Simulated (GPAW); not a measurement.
# A GW chain in GPAW: NaHO (R3m), part 2 of 2

How does a plane-wave GW calculation on NaHO (R3m) run from the first input to the gap?

GPAW 26.7.0; LDA and many-body steps on it, plane waves. Known limits of the many-body steps: not at the basis limit; coarse k mesh.

So far. Step 3 (Bands along the symmetry lines): The gap is 3.081 eV, as in the run before at this level. Step 4 (Empty states on the mesh, 4×4×4 mesh, 82 bands): On this mesh the gap is 3.081 eV.

### Step 5. Screening and self-energy, 4×4×4 mesh, 72 bands, screening to 100 eV

G0W0 replaces the xc potential by the self-energy, built once from these orbitals. Only a window of levels is corrected, while the sums run over the empty bands that the input names.

This step: G0W0 on LDA, plane waves, PAW.

File run.py:

```python
import json
import numpy as np
from gpaw.mpi import world
from gpaw.response.g0w0 import G0W0

gw = G0W0('full.gpw',
    filename='gw',
    kpts=[0],
    bands=(5, 9),
    ecut=100,
    nbands=72,
    integrate_gamma='WS',
    ppa=True)
gw.calculate()
res = {mode: {k: v for k, v in r.items() if k != 'sigma_eskwn'}
       for mode, r in gw.all_results.items()}

if world.rank == 0:
    with open('result.json', 'w') as f:
        json.dump(res, f, default=lambda x: x.tolist())
```

On the command line:

```bash
$ mpirun -n 4 gpaw python run.py
```

Numbers of over 12 decimals in the logs are rounded to 6 here.

What it wrote:

```text
Using integrator: PointIntegrator
FrequencyGridDescriptor(from 0.000+0.000j to 0.000+27.211j eV, 2 points)
Nonperiodic BCs:  [False False False]
Using integrator: PointIntegrator
FrequencyGridDescriptor(from 0.000+0.000j to 0.000+27.211j eV, 2 points)
Nonperiodic BCs:  [False False False]
  ___  _ _ _
 |   || | | |
 | | || | | |
 |__ ||_____|
 |___|

BZ k-points: Symmetries present (total): 6

  [... matrices ...]
64 k-points: 4 x 4 x 4 Monkhorst-Pack grid + [1/8,1/8,1/8]
13 k-points in the irreducible part of the Brillouin zone
       k-points in crystal coordinates                weights
   0:     0.00000000    0.00000000    0.00000000          1/64
   1:     0.25000000    0.00000000   -0.25000000          6/64
   2:     0.25000000    0.00000000    0.00000000          6/64
   3:     0.25000000    0.25000000   -0.25000000          6/64
   4:     0.25000000    0.25000000    0.00000000          6/64
   5:     0.25000000    0.25000000    0.25000000          2/64
   6:     0.50000000    0.00000000    0.00000000          3/64
   7:     0.50000000    0.25000000   -0.25000000          6/64
   8:     0.50000000    0.25000000    0.00000000         12/64
   9:     0.50000000    0.25000000    0.25000000          6/64
          ...
  12:     0.50000000    0.50000000    0.50000000          1/64

Distributing spins, k-points and bands (1 x 1 x 4) over 4 processes
Number of blocks: 1

Quasi particle states:
k-points (IBZ indices): [0]
Band range: (5, 9)
  [... matrices ...]
Computational parameters:
Plane wave cut-off: 100 eV
Number of bands: 72
Coulomb cutoff: None
Broadening: 0.1 eV

fxc modes: GW
Kernel: RPA
Using Godby-Needs plasmon-pole approximation:
  Fitting energy: i*E0, E0 = 1.000 Hartree
Summing all q:

Calculating screened Coulomb potential
No Coulomb truncation
FrequencyGridDescriptor(from 0.000+0.000j to 0.000+27.211j eV, 2 points)
Removing empty qpoint cache files...

Calculating chi0 body with:
    Ground state adapter containing:
    Number of spins: 1
    Number of kpoints: 64
    Number of irreducible kpoints: 13
    Number of completely occupied states: 7
    Number of partially occupied states: 7
    Occupied states memory: 0.8544921875 M / cpu

    Linear response parametrization:
    q_c: [0.0, 0.0, 0.0]
    Number of frequency points: 2
    Planewave cutoff: 100.0
    Number of bands: 72
    Number of planewaves: 77
    Broadening (eta): 1e-06
    comm.size: 4
    kncomm.size: 4
    blockcomm.size: 1

    Memory estimate of potentially large arrays:
        chi0_wGG: 0.180939 M / cpu
Integrating chi0 body.

Symmetries of q_c:
    Direct symmetries (Uq -> q): 6
    Indirect symmetries (TUq -> q): 6
In total 12 allowed symmetries.

  [... matrices ...]
13 groups of equivalent kpoints. 79.6875% reduction.

Integral kind: response function
Integrating chi0 head and wings.

Symmetries of q_c:
    Direct symmetries (Uq -> q): 6
    Indirect symmetries (TUq -> q): 6
In total 12 allowed symmetries.

  [... matrices ...]
13 groups of equivalent kpoints. 79.6875% reduction.

Integral kind: response function wings

Calculating chi0 body with:
    Ground state adapter containing:
    Number of spins: 1
    Number of kpoints: 64
    Number of irreducible kpoints: 13
    Number of completely occupied states: 7
    Number of partially occupied states: 7
    Occupied states memory: 0.8544921875 M / cpu

    Linear response parametrization:
[... the further q-points ...]

Results:
f:      Occupation numbers
eps:     KS-eigenvalues [eV]
vxc:     KS vxc [eV]
exx:     Exact exchange [eV]
sigma:   Self-energies [eV]
dsigma:  Self-energy derivatives
Z:       Renormalization factors
qp:      QP-energies [eV]

k-point 0 (0): (0.000, 0.000, 0.000)                GW
band       f     eps     vxc     exx   sigma  dsigma       Z      qp
                                                                   GW
   5   1.000  -0.747 -20.040 -25.715   3.999  -0.269   0.788  -2.068
   6   1.000  -0.747 -20.040 -25.715   3.999  -0.269   0.788  -2.068
   7   0.000   2.334 -10.957  -6.376  -2.900  -0.158   0.863   3.786
   8   0.000  12.067  -7.755  -2.346  -3.546  -0.157   0.864  13.677
```

Elapsed: 9.7 s, on 4 MPI ranks of Arm Neoverse V2, shared host; peak memory 0.95 GiB.

This step gave:

```yaml
g0w0_gap_on_the_points_computed: 5.853 eV
least_direct_g0w0_gap_on_the_computed_points: 5.853 eV
z_at_the_valence_top: 0.7879
z_at_the_conduction_bottom: 0.8635
starting_gap_on_the_mesh: 3.081 eV
k_of_the_valence_top: 0, 0, 0
k_of_the_conduction_bottom: 0, 0, 0
```

The gap on the mesh goes from 3.08 eV to 5.85 eV, a correction of +2.77 eV.

Limits: finite bands, cutoff and mesh; coarse k mesh. v1 is the top filled band, c1 the lowest empty one. Levels before and after the correction, in eV, zero at the valence-band top of each column:

```tsv
	conduction bottom	valence top
Kohn-Sham	3.08	0.00
G0W0	5.85	0.00
```

```tsv
	level	energy (eV)
Kohn-Sham	Γ v2-v1	0.000
Kohn-Sham	Γ c1	3.081
Kohn-Sham	Γ c2	12.814
G0W0	Γ v2-v1	0.000
G0W0	Γ c1	5.853
G0W0	Γ c2	15.745
```

### Step 6. Where the time went

Times are wall times on 4 MPI ranks of Arm Neoverse V2, shared host, good to a factor of about two.

```tsv
step	time	share	memory (GiB)
ground state	4.9 s	19 %	0.62
bands along the symmetry lines	4 s	16 %	0.59
empty states on the mesh	6.7 s	26 %	1.0
screening and self-energy	9.7 s	38 %	0.95
```

### Step 7. Outcome

| Quantity | Value |
| --- | --- |
| LDA gap | 3.08 eV, direct |
| G0W0 gap on the mesh | 5.85 eV |
| GW settings | 4×4×4 mesh, 72 bands, screening to 100 eV, Godby-Needs plasmon pole |
| known limits | not at the basis limit; coarse k mesh |

In words: G0W0 moves the gap on the mesh from 3.08 eV to 5.85 eV (+2.77 eV), with Z of 0.79 and 0.86 at the edges. Only 1 of the mesh's irreducible points was corrected, so a valley elsewhere could overtake. Bands and cutoff are finite, so the gap is not at the basis limit. The miss can reach some tenths of an eV and take either sign; the mesh is an error of its own. These stock PAW sets were not made for GW. In the G0W0 run levels were corrected at 1 k point alone, so a gap called «on the mesh» is the least over those, and an edge elsewhere would be missed. The 4×4×4 mesh is coarse for this cell, which bears on the long-range parts of exchange and screening.

[Paths, hosts, dates, memory and timing lines, banners, echoed tables and standing remarks are left out of the program output.]

[Logs are printed without paths, hosts, clocks, repeated set-up lines and the standing remarks that a program may print on its own settings, such as how far it seeks lower states.]

[Runs of the session that timed out or met a known fault of the program may be left out.]

[Hosts, paths, dates, database ids (printed as entryN), source tags and the programs' standing remarks are cut or masked in the printed files.]
